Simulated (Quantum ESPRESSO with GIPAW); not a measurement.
# Off-centring in BaHfO3 seen by 137Ba

In the cubic cell the series varies the shift of Hf along [001] from the centre of its octahedron, all other atoms held. GIPAW with PBEsol and plane-wave PAW files from pslibrary 1.0.0 recipes (Ba spn, Hf spn, O n), cutoffs 55 and 330 Ry, a 6×6×6 mesh in every shielding run (Quantum ESPRESSO with GIPAW, a patched development version), without spin-orbit coupling. The atoms are held where the series puts them. The cells were built for this series from an entry of the Crystallography Open Database, taken as a prototype, and need not be stable phases.

One member of the series, BaHfO3 (P4mm) at 0.12 Å, as used in the shielding run:

```xyz
5
Lattice="4.1913 0.0000 0.0000 0.0000 4.1913 0.0000 0.0000 0.0000 4.1913" Properties=species:S:1:pos:R:3 pbc="T T T"
Ba    0.0000    0.0000    0.0000
Hf    2.0957    2.0957    2.2157
O     2.0957    2.0957    0.0000
O     2.0957    0.0000    2.0957
O     0.0000    2.0957    2.0957
```

```csv
shift d (Å),d² (Å²),mean bond at Ba (Å),σ_iso of Ba (ppm)
0,0.0000,2.9637,4893.66
0.03,0.0009,2.9637,4893.53
0.06,0.0036,2.9637,4893.05
0.09,0.0081,2.9637,4892.34
0.12,0.0144,2.9637,4891.24
0.15,0.0225,2.9637,4889.70
0.18,0.0324,2.9637,4887.76
0.21,0.0441,2.9637,?
0.24,0.0576,2.9637,4882.43
```

**Task.** Fit σ_iso of Ba against x, the square of the shift in Å²; judge whether a straight line is enough, and predict the withheld row (x = 0.0441 Å²).

1. The 8 known rows give Σx = 0.1395, Σy = 39123.71, Σx² = 0.00516051 and Σxy = 681.690609.

2. Slope b = (nΣxy − ΣxΣy)/(nΣx² − (Σx)²) = -193.95 and intercept a = (Σy − bΣx)/n = 4893.85 ppm.

3. Residuals y − a − bx, in the order of the table: -0.19, -0.14, -0.10, +0.07, +0.19, +0.22, +0.20, -0.24 ppm; r.m.s. 0.18 ppm, R² = 0.998. They bend, and a quadratic term takes most of them away: y = 4893.6746 − 163.9889 x − 544.5337 x², r.m.s. 0.024 ppm.

4. At x = 0.0441 Å², inside the fitted range, the line gives 4885.29 ppm and the parabola 4885.38 ppm.

5. The run gives 4885.35 ppm. The line misses by -0.06 ppm, the parabola by +0.03 ppm; that is within twice the r.m.s. of the parabola. Verdict: a line is not enough; the parabola both fits and predicts better.

Between neighbouring rows of the full table the slope is -1.4 ppm for 0.01 Å² of d² at the low end and -2.2 at the high end. The cubic cell has a mirror across the shift, so a quantity of the moved atom, or a mean over an element, is even in d: hence the fit against d². The macroscopic shape term is left out. It is common to all sites of a cell; for a sphere, judged roughly from the xx and yy parts of the valence susceptibility, it lies between 6.6 and 7.5 ppm in these runs.

Measured cost of this study's runs, whether or not they are used above (PBEsol, BaHfO3, 5 atoms, k-mesh 6×6×6, cutoff 55 Ry), on shared hosts:

| program | run | hardware | runs | wall time |
| --- | --- | --- | --- | --- |
| Quantum ESPRESSO's pw.x | SCF | 4 MPI ranks of Arm Neoverse V1 | 12 | 30 to 96 s each |
| Quantum ESPRESSO's gipaw.x | NMR shieldings | 4 MPI ranks of Arm Neoverse V1 | 6 | 3.8 to 7.9 min each |
| Quantum ESPRESSO's pw.x | SCF | 4 MPI ranks of Arm Neoverse V2 | 6 | 30 to 79 s each |
| Quantum ESPRESSO's gipaw.x | NMR shieldings | 4 MPI ranks of Arm Neoverse V2 | 3 | 6.1 to 6.7 min each |

Each time is that of one step. Some steps read the files of earlier runs, which need not all be listed here.

[Logs are printed without paths, hosts, clocks, repeated set-up lines and the standing remarks that a program may print on its own settings, such as how far it seeks lower states.]

[Hosts, paths, dates, database ids (printed as entryN), source tags and the programs' standing remarks are cut or masked in the printed files.]

[This study's Quantum ESPRESSO runs used a patched development version (8.0dev).]
